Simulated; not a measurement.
**SmAg (Pm-3m): from the cell to its phonons**

Task: relax SmAg (Pm-3m), then find its harmonic phonons.

Main program and level: unnamed code; DFT PBEsol, scalar-relativistic, plane waves, PAW.

In doubt: a part-filled 4f shell, where there is one, can sit in one of many states (steps 2, 3, 4, 6, 7), so energies may not be the lowest and differences between runs may mislead; derivatives with an open 4f shell can jump between states (steps 2, 3, 4, 6, 7), which bears on forces and vibrations; warnings of the run leave room for a lower electronic state (step 3), so energies may not be the lowest and differences between runs may mislead.

**1. The structure**

The structure is cubic, space group Pm-3m (No. 221). The conventional cell has a = 3.673 Å, b = 3.673 Å, c = 3.673 Å, α = 90.00°, β = 90.00°, γ = 90.00°. Sm has 8 Ag at 3.18 Å nearest. Ag has 8 Sm at 3.18 Å nearest. Farther neighbours are not listed.

**2. A magnetic order at the starting cell, 2 atoms**

Phonons depend on the magnetic state, so simple orders are compared first, at the starting cell. This run starts ferromagnetic.

Contents of input.yaml:

```yaml
crystal:
  lattice:
    - [3.673, 0.0, 0.0]
    - [0.0, 3.673, 0.0]
    - [0.0, 0.0, 3.673]
  atoms:
    - { symbol: Sm, position: [0.5, 0.5, 0.5], spin: 5.0 }
    - { symbol: Ag, position: [0.0, 0.0, 0.0] }
kpoints:
  mp_grid: { grid: [8, 8, 8] }
hamiltonian:
  xc: pbesol
scf:
  occupations: { method: gaussian, width: 0.05 }
  max_iter: 100
output:
  forces: true
  stress: true
  eigenvalues: true
  populations: true
magnetization:
  spin_polarized: true
```

Command:

```console
dft run input.yaml --threads 8 --pin off --max-ram 14336MiB --backend cpu --events-out ev --progress --plain --runs-dir out
```

Numbers of over 12 decimals in the logs are rounded to 6 here.

The program printed:

```text
[...]
k-point 2 ↑: bands = [... 14 lower, 13.5975, 13.7099, 13.7722, 13.7722, 13.9027, 13.9420, 13.9420, 14.4154, ... 3 higher]
  k-point 34 ↓: bands = [... 14 lower, 13.0807, 13.0807, 15.2250, 17.5953, 17.5953, 17.5953, 17.6593, 17.6593, ... 3 higher]
--- Löwdin populations: 2 sites ---
  site symbol       q [e]    m [muB]
     0     Sm     16.3808     6.0833
     1     Ag     18.5380    -0.0065
  spilling = 0.002321 (of n_electrons = 35.000000)
[key lines of the parts left out:]
SCF converged after 18 iterations
Magnetization: 6.1048 μB (20.5524 up, 14.4476 down)
Free energy (F): -15667.485158 eV
Fermi energy:    13.996415 eV
P = ⅓ Tr σ = 0.8677 GPa (8.677 kbar)
```

It took 1.8 s on 8 threads of AMD EPYC 9R45, shared host; peak memory 0.48 GiB.

Numbers from this step:

```yaml
magnetization: 6.105 μB
absolute_magnetization: 6.114 μB
site_moments: 5.722, 0.06780 μB
pressure: 0.8677 GPa
volume_per_atom: 24.78 Å³
gap_on_the_k_mesh: 0 eV
```

The cell carries a net spin moment of 6.10 μB and an absolute one of 6.11 μB.

**3. A magnetic order at the starting cell, 4 atoms**

Phonons depend on the magnetic state, so simple orders are compared first, at the starting cell. This run starts antiferromagnetic, q = (0.5, 0.5, 0.5).

System of this step: SmAg (Pm-3m). The structure is cubic, space group Pm-3m (No. 221). Conventional cell: a = 3.673 Å, b = 3.673 Å, c = 3.673 Å, α = 90.00°, β = 90.00°, γ = 90.00°. Nearest to Sm lie 8 Ag at 3.18 Å. Nearest to Ag lie 8 Sm at 3.18 Å. Farther neighbours are not listed.

input.yaml, the sections that differ from step 2:

```yaml
crystal:
  lattice:
    - [3.673, 3.673, 0.0]
    - [3.673, 0.0, 3.673]
    - [3.673, 0.0, -3.673]
  atoms:
    - { symbol: Sm, position: [0.5, 0.25, 0.75], spin: 5.0 }
    - { symbol: Sm, position: [0.5, 0.75, 0.25], spin: -5.0 }
    - { symbol: Ag, position: [0.0, 0.0, 0.0] }
    - { symbol: Ag, position: [0.0, 0.5, 0.5] }
# kpoints, hamiltonian, scf, output, magnetization: as in step 2
```

The program printed:

```text
Warning: where an SCF of this run starts from atoms to list the orders of its open shells, Sm (site 0, from 0) starts with 5.22 μB on its 4f shell, in the place of the 5.00 μB that the deck gives it: an open f shell starts with all that it can hold by Hund's first rule. To start from spheres of the given moment, type scf.initial_density.shell_occupations: []
[...]
k-point 28 ↓: bands = [... 31 lower, 13.7170, 13.7682, 13.7682, 13.9338, 13.9338, 14.0267, 15.5350, 15.7876, ... 10 higher]
--- Löwdin populations: 4 sites ---
  site symbol       q [e]    m [muB]
     0     Sm     16.3939     5.8458
     1     Sm     16.3940    -5.8459
     2     Ag     18.5214    -0.0000
     3     Ag     18.5214    -0.0000
  spilling = 0.002420 (of n_electrons = 70.000000)
[key lines of the parts left out:]
SCF converged after 20 iterations
Magnetization: -0.0001 μB (35.0000 up, 35.0000 down)
Free energy (F): -31334.898972 eV
Fermi energy:    13.957685 eV
P = ⅓ Tr σ = 0.7712 GPa (7.712 kbar)
```

The job ended after 5.2 s (8 threads; peak memory 0.7 GiB).

The cell carries a net spin moment of 0.00 μB and an absolute one of 11.52 μB, so the moments cancel.

**4. A magnetic order at the starting cell, 4 atoms (run 2)**

Phonons depend on the magnetic state, so simple orders are compared first, at the starting cell. This run starts antiferromagnetic, q = (0, 0, 0.5).

input.yaml, the sections that differ from step 3:

```yaml
crystal:
  lattice:
    - [3.673, 0.0, 0.0]
    - [0.0, 3.673, 0.0]
    - [0.0, 0.0, 7.346]
  atoms:
    - { symbol: Sm, position: [0.5, 0.5, 0.25], spin: 5.0 }
    - { symbol: Sm, position: [0.5, 0.5, 0.75], spin: -5.0 }
    - { symbol: Ag, position: [0.0, 0.0, 0.0] }
    - { symbol: Ag, position: [0.0, 0.0, 0.5] }
kpoints:
  mp_grid: { grid: [8, 8, 4] }
# hamiltonian, scf, output, magnetization: as in step 3
```

The program printed:

```text
[...]
Crystal: 4 atoms, lattice volume = 99.104 Å³
Basis set: ecut = 420 eV, 1921 PW (Γ), exchange–correlation on 50×50×100 points (8 copies of the dense FFT grid, shifted against one another)
Bands: 49, of which v1, the nominal top of the filled ones, is band 35 counted from 1 (34 counted from 0)
[...]
k-point 44 ↓: bands = [... 31 lower, 13.6554, 13.6554, 13.6779, 13.6872, 13.6872, 13.9759, 14.2862, 14.2862, ... 10 higher]
--- Löwdin populations: 4 sites ---
  site symbol       q [e]    m [muB]
     0     Sm     16.3873     5.9784
     1     Sm     16.3873    -5.9784
     2     Ag     18.5309    -0.0000
     3     Ag     18.5309    -0.0000
  spilling = 0.002336 (of n_electrons = 70.000000)
[key lines of the parts left out:]
SCF converged after 19 iterations
Magnetization: -0.0000 μB (35.0000 up, 35.0000 down)
Free energy (F): -31334.970930 eV
Fermi energy:    13.914327 eV
P = ⅓ Tr σ = 0.6206 GPa (6.206 kbar)
```

Elapsed: 5.8 s, on 8 threads; peak memory 0.79 GiB; 40 s of CPU time.

The cell carries a net spin moment of 0.00 μB and an absolute one of 11.86 μB, so the moments cancel.

**5. The orders compared**

An antiferromagnetic start is carried into the relaxation if it ends more than 3 meV per atom below the ferromagnetic start.

Numbers from this step:

```
start carried on : ferromagnetic
```

Orders, by row:

| starting order | atoms | energy from the first start (meV/atom) | largest moment (μB) | gap on mesh (eV) | net moment of the cell (μB) | order kept |
| --- | --- | --- | --- | --- | --- | --- |
| ferromagnetic | 2 | 0 | 5.72 | 0 | 6.1 | yes |
| antiferromagnetic, q = (0.5, 0.5, 0.5) | 4 | 18.9 | 5.63 | 0 | 0 | yes |
| antiferromagnetic, q = (0, 0, 0.5) | 4 | -0.9 | 5.67 | 0 | 0 | yes |

The start carried on is the ferromagnetic one.

**6. Relaxation**

Harmonic phonons are second derivatives at a point where the forces vanish, and they are wanted at zero stress, so atoms and cell are relaxed first.

System of this step: SmAg (Pm-3m). It takes space group Pm-3m (No. 221, cubic). The conventional cell has a = 3.673 Å, b = 3.673 Å, c = 3.673 Å, α = 90.00°, β = 90.00°, γ = 90.00°. Nearest to Sm lie 8 Ag at 3.18 Å. Nearest to Ag lie 8 Sm at 3.18 Å. Farther neighbours are not listed.

input.yaml, the sections that differ from step 4:

```yaml
crystal:
  lattice:
    - [3.673, 0.0, 0.0]
    - [0.0, 3.673, 0.0]
    - [0.0, 0.0, 3.673]
  atoms:
    - { symbol: Sm, position: [0.5, 0.5, 0.5], spin: 6.35 }
    - { symbol: Ag, position: [0.0, 0.0, 0.0], spin: 0.12 }
kpoints:
  mp_grid: { grid: [12, 12, 12] }
scf:
  occupations: { method: gaussian, width: 0.1 }
relax:
  adjacent_minimum: "off"
  f_tol: 0.005
  max_steps: 80
  cell: { stress_tol: 0.05 }
# hamiltonian, output, magnetization: as in step 4
```

The program printed:

```text
[...]
Crystal: 2 atoms, lattice volume = 49.552 Å³
Basis set: ecut = 420 eV, 949 PW (Γ), exchange–correlation on 50×50×50 points (8 copies of the dense FFT grid, shifted against one another)
Bands: 25, of which v1, the nominal top of the filled ones, is band 18 counted from 1 (17 counted from 0)
Symmetry: 48 space group operations
[...]
k-points: 84 of 1728
[...]
Starting moments: Σ|m| = 6.47 μB on 2 of 2 sites
[...]
SCF iter   1: F=—  HF=-15671.765382 eV  |F-HF|=—  |Δ(HF+E_count)|=         —  Δρ=1.39e-1 (↑1.39e-1 ↓1.15e-1)  dr2=4.94e1  dr2_m=3.86e-1  M=6.191 μB ∫|m|=6.417 μB  β_m=0.30  ethr=3.10e-3  ⟨swp⟩=4.3  Hψ=14845  notcnv=0
[...]
SCF iter  13: F=-15667.505525 eV  HF=-15667.505526 eV  |F-HF|=4.71e-8  |Δ(HF+E_count)|=   6.47e-8  Δρ=8.85e-6 (↑8.85e-6 ↓1.22e-6)  dr2=4.33e-8  dr2_m=9.21e-9  M=6.163 μB ∫|m|=6.168 μB  ethr=3.84e-11  ⟨swp⟩=6.0  Hψ=17359  notcnv=0
the search or the solves at the SCF's close seem to have found levels that the self-consistency loop had missed (the run counts 1). By its estimate they hold under 1e-12 electrons; where the run keeps them, the occupations were computed again with them
SCF 1 converged in 13 iterations: F = -15667.505525 eV  dr2 = 4.33e-8
[...]
relax step   1: F+E_penalty+E_count = -15667.50552548 eV  Δ(F+E_penalty+E_count) = +0.000e0 eV  max|allowed force component| = 9.151e-29 eV/Å  Δτ_max = 0.0000 Å  P = +0.806 GPa  Ω = 49.552 Å³  (13 SCF iters, dr2 threshold 1.00e-7 eV, accepted)
Crystal: 2 atoms, lattice volume = 50.471 Å³
Basis set: ecut = 420 eV, 1021 PW (Γ), exchange–correlation on 50×50×50 points (8 copies of the dense FFT grid, shifted against one another)
[...]
Starting moments: Σ|m| = 6.47 μB on 2 of 2 sites; this step starts from the density that it was given
[...]
iter 1 solved again at ethr=2.13e-5 eV; its pass at ethr=3.10e-3 eV (dr2=7.47e-3 eV) is discarded
[...]
SCF iter  10: F=-15667.507224 eV  HF=-15667.507224 eV  |F-HF|=6.52e-8  |Δ(HF+E_count)|=   5.93e-9  Δρ=1.13e-5 (↑1.13e-5 ↓9.93e-7)  dr2=6.40e-8  dr2_m=1.52e-8  M=6.177 μB ∫|m|=6.182 μB  ethr=2.99e-12  ⟨swp⟩=1.5  Hψ=12361  notcnv=0
SCF 2 converged in 10 iterations: F = -15667.507224 eV  dr2 = 6.40e-8
relax step   2: F+E_penalty+E_count = -15667.50722401 eV  Δ(F+E_penalty+E_count) = -1.699e-3 eV  max|allowed force component| = 8.875e-30 eV/Å  Δτ_max = 0.0000 Å  P = -0.092 GPa  Ω = 50.471 Å³  energy of the carried Pulay correction = -3.067e-4 eV  (10 SCF iters, dr2 threshold 2.00e-7 eV, accepted)
Crystal: 2 atoms, lattice volume = 50.375 Å³
[...]
SCF iter   8: F=-15667.507284 eV  HF=-15667.507284 eV  |F-HF|=4.42e-10  |Δ(HF+E_count)|=   5.69e-9  Δρ=1.22e-6 (↑1.22e-6 ↓3.66e-7)  dr2=7.60e-10  dr2_m=1.55e-10  M=6.176 μB ∫|m|=6.181 μB  ethr=2.30e-11  ⟨swp⟩=2.5  Hψ=13776  notcnv=0
SCF 3 converged in 8 iterations: F = -15667.507284 eV  dr2 = 7.60e-10
relax step   3: F+E_penalty+E_count = -15667.50728393 eV  Δ(F+E_penalty+E_count) = -5.992e-5 eV  max|allowed force component| = 1.348e-30 eV/Å  Δτ_max = 0.0000 Å  P = -0.002 GPa  Ω = 50.375 Å³  energy of the carried Pulay correction = -2.749e-4 eV  (8 SCF iters, dr2 threshold 2.13e-8 eV, accepted)
[...]
SCF iter   9: F=-15667.507556 eV  HF=-15667.507556 eV  |F-HF|=3.64e-12  |Δ(HF+E_count)|=  7.28e-12  Δρ=1.45e-7 (↑1.45e-7 ↓1.96e-8)  dr2=1.17e-11  dr2_m=2.44e-12  M=6.176 μB ∫|m|=6.181 μB  ethr=1.00e-12  ⟨swp⟩=4.0  Hψ=15996  notcnv=0
SCF 4 converged in 9 iterations: F = -15667.507556 eV  dr2 = 1.17e-11
relax step   4: F+E_penalty+E_count = -15667.50755586 eV  Δ(F+E_penalty+E_count) = -2.719e-4 eV  max|allowed force component| = 4.963e-30 eV/Å  Δτ_max = 0.0000 Å  P = -0.004 GPa  Ω = 50.375 Å³  stress off target by 3.82e-3 GPa  SCF on the basis re-selected at this cell (its energy is not comparable with the rows above)  (9 SCF iters)
basis re-selected at this cell: Δ(F+E_penalty+E_count) = -2.719e-4 eV, ΔP = -0.002 GPa vs the last step (what re-selecting the basis moved, of the pressure what is left beyond the Pulay correction that the steps carried, after the strain that the cell walked since its last selection, with what the two solves' SCF thresholds leave and, on support functions, any second-order correction that the steps lacked; it is no m [...]
SCF converged after 9 iterations
Magnetization: 6.1758 μB (20.5879 up, 14.4121 down)
Absolute magnetization: 6.1842 μB (∫|ρ↑−ρ↓|, with the PAW one-centre terms)
[...]
Per-site moments (μB) at R_I (Å): [(5.749919, 1.319350), (0.082468, 1.319350)]
Free energy (F): -15667.507556 eV
[...]
Internal energy: -15667.458629 eV  (E = F + TS)
E sigma→0 (E₀):  -15667.483092 eV
Entropy (-TS):   -0.048927 eV (-24.464 meV/atom)
Fermi energy:    13.755574 eV
[...]
--- Stress (GPa, compression-positive) ---
       -0.003825       0.000000      -0.000000
        0.000000      -0.003825       0.000000
       -0.000000       0.000000      -0.003825
  P = ⅓ Tr σ = -0.0038 GPa (-0.038 kbar)
--- Band table (eV; the first three rows and the last of 168) ---
  k-point 0 ↑: bands = [... 14 lower, 13.4475, 13.4750, 13.4750, 13.4750, 13.6532, 13.6532, 13.6532, 14.4209, ... 3 higher]
  k-point 1 ↑: bands = [... 14 lower, 13.4505, 13.4592, 13.4812, 13.4812, 13.6535, 13.6588, 13.6588, 14.4017, ... 3 higher]
  k-point 2 ↑: bands = [... 14 lower, 13.4204, 13.4587, 13.4995, 13.4995, 13.6545, 13.6740, 13.6740, 14.3474, ... 3 higher]
  k-point 83 ↓: bands = [... 14 lower, 12.8686, 12.8686, 14.9437, 17.3624, 17.3624, 17.3624, 17.4205, 17.4205, ... 3 higher]
--- Relaxed structure (3 steps of the walk, 3 accepted, 1 SCFs on fresh bases) ---
  F+E_penalty+E_count = -15667.50755586 eV   max|allowed force component| = 4.963e-30 eV/Å   (the final SCF, on the basis selected at the relaxed cell)
  cell:  # Å, volume = 50.3751 Å³
    - [3.693222, 0, 0]
    - [0, 3.693222, 0.0]
    - [0, 0.0, 3.693222]
  atoms:
    - { symbol: Sm, position: [0.5, 0.5, 0.5] }
    - { symbol: Ag, position: [0, 0, 0] }
--- Löwdin populations: 2 sites ---
  site symbol       q [e]    m [muB]
     0     Sm     16.3706     6.1401
     1     Ag     18.5448     0.0048
  spilling = 0.002416 (of n_electrons = 35.000000)
```

It took 4.7 s on 8 threads; peak memory 0.63 GiB; 29 s of CPU time.

Relaxation path:

| step | energy less that of the first step (eV) | largest force component (eV/Å) | pressure (GPa) | volume (Å³) |
| --- | --- | --- | --- | --- |
| 1 | 0.0000 | 0.0000 | 0.81 | 49.55 |
| 2 | -0.0017 | 0.0000 | -0.09 | 50.47 |
| 3 | -0.0018 | 0.0000 | 0.00 | 50.38 |
| 4* | -0.0020 | 0.0000 | 0.00 | 50.38 |

Relaxation steps marked * repeat the geometry before them on a plane-wave basis chosen anew for their cell, so energy and pressure can jump there.

Forces are held to the 48 operations that the run works with; a distortion that breaks them can't arise in this run.

| conventional cell, symmetrised | before | after | change |
| --- | --- | --- | --- |
| a (Å) | 3.673 | 3.693 | +0.6 % |
| b (Å) | 3.673 | 3.693 | +0.6 % |
| c (Å) | 3.673 | 3.693 | +0.6 % |
| volume (Å³/atom) | 24.78 | 25.19 | +1.7 % |

The relaxed structure:

```xyz
2
Lattice="3.6932 0.0000 0.0000 0.0000 3.6932 0.0000 0.0000 0.0000 3.6932" Properties=species:S:1:pos:R:3 pbc="T T T"
Sm    1.8466    1.8466    1.8466
Ag    0.0000    0.0000    0.0000
```

Numbers from this step:

| Property | Result |
| --- | --- |
| magnetization | 6.176 μB |
| absolute magnetization | 6.184 μB |
| site moments | 5.750, 0.08247 μB |
| pressure | -0.003825 GPa |
| volume per atom | 25.19 Å³ |

In this step the volume went from 24.78 to 25.19 Å³/atom.

**7. Tight relaxation**

Phonons need a cell at rest on their own settings, so the relaxation is repeated with tight tolerances on forces and stress on the k mesh and occupations of the first response run.

input.yaml, the sections that differ from step 6:

```yaml
crystal:
  lattice:
    - [3.6932219114, 0.0, 0.0]
    - [0.0, 3.6932219114, 0.0]
    - [0.0, 0.0, 3.6932219114]
  atoms:
    - { symbol: Sm, position: [0.5, 0.5, 0.5], spin: 6.32 }
    - { symbol: Ag, position: [0.0, 0.0, 0.0] }
scf:
  occupations: { method: gaussian, width: 0.15 }
relax:
  adjacent_minimum: "off"
  f_tol: 0.001
  max_steps: 60
  cell: { stress_tol: 0.01 }
# kpoints, hamiltonian, output, magnetization: as in step 6
```

The program printed:

```text
[...]
Crystal: 2 atoms, lattice volume = 50.375 Å³
Basis set: ecut = 420 eV, 1021 PW (Γ), exchange–correlation on 50×50×50 points (8 copies of the dense FFT grid, shifted against one another)
Bands: 25, of which v1, the nominal top of the filled ones, is band 18 counted from 1 (17 counted from 0)
Symmetry: 48 space group operations
[...]
cell:  # Å, volume = 50.4487 Å³
    - [3.695018, 0, 0]
    - [0, 3.695018, 0]
    - [0, 0, 3.695018]
  atoms:
    - { symbol: Sm, position: [0.500000, 0.500000, 0.500000] }
    - { symbol: Ag, position: [0, 0, 0] }
--- Löwdin populations: 2 sites ---
  site symbol       q [e]    m [muB]
     0     Sm     16.3698     6.1217
     1     Ag     18.5454     0.0021
  spilling = 0.002422 (of n_electrons = 35.000000)
[key lines of the parts left out:]
SCF converged after 9 iterations
Magnetization: 6.1531 μB (20.5766 up, 14.4234 down)
Free energy (F): -15667.536797 eV
Fermi energy:    13.726581 eV
P = ⅓ Tr σ = -0.0055 GPa (-0.055 kbar)
```

Elapsed: 3.7 s, on 8 threads; peak memory 0.62 GiB.

Little changed from the start: no atom moved by 0.005 Å and no cell edge by 0.1 %.

This step gave:

| Property | Result |
| --- | --- |
| magnetization | 6.153 μB |
| absolute magnetization | 6.162 μB |
| site moments | 5.743, 0.07730 μB |
| pressure | -0.005456 GPa |
| volume per atom | 25.22 Å³ |

The forces vanish by symmetry and the pressure is -0.005 GPa, within the tolerances set. The cell now holds 25.22 Å³/atom.

[end of part 1 of 3]

[Logs are printed without paths, hosts, clocks, repeated set-up lines and the standing remarks that a program may print on its own settings, such as how far it seeks lower states.]

[Hosts, paths, dates, database ids (printed as entryN), source tags and the programs' standing remarks are cut or masked in the printed files.]
